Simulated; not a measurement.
```xyz
4
Lattice="3.114 0.000 0.000 -1.557 2.696 0.000 0.000 0.000 4.984" Properties=species:S:1:pos:R:3 pbc="T T T" subject="AlN (P6_3mc): relaxation for a chemical potential" method="plane-wave PAW DFT, PBEsol; relaxation of a reference phase for chemical potentials; PAW set soft_1" program="unnamed code" settings="cutoff 420 eV, 10×10×6 k-mesh, smearing width 0.01 eV, PAW set soft 1" cost="1 run, 3.1 s in all on 4 threads of Arm Neoverse V2, shared host (the runs of this entry)" formation_energy_from_al_fcc_and_n_n2_molecule="-1.466 eV/atom" volume_per_atom_start_and_end="10.63 and 10.46 Å³" cell_vectors_at_the_end_lengths="3.114, 3.114, 4.984 Å"
Al    1.557    0.899    2.487
Al    0.000    1.798    4.979
N     1.557    0.899    4.390
N     0.000    1.798    1.899
```

[Logs are printed without paths, hosts, clocks, repeated set-up lines and the standing remarks that a program may print on its own settings, such as how far it seeks lower states.]

[Hosts, paths, dates, database ids (printed as entryN), source tags and the programs' standing remarks are cut or masked in the printed files.]
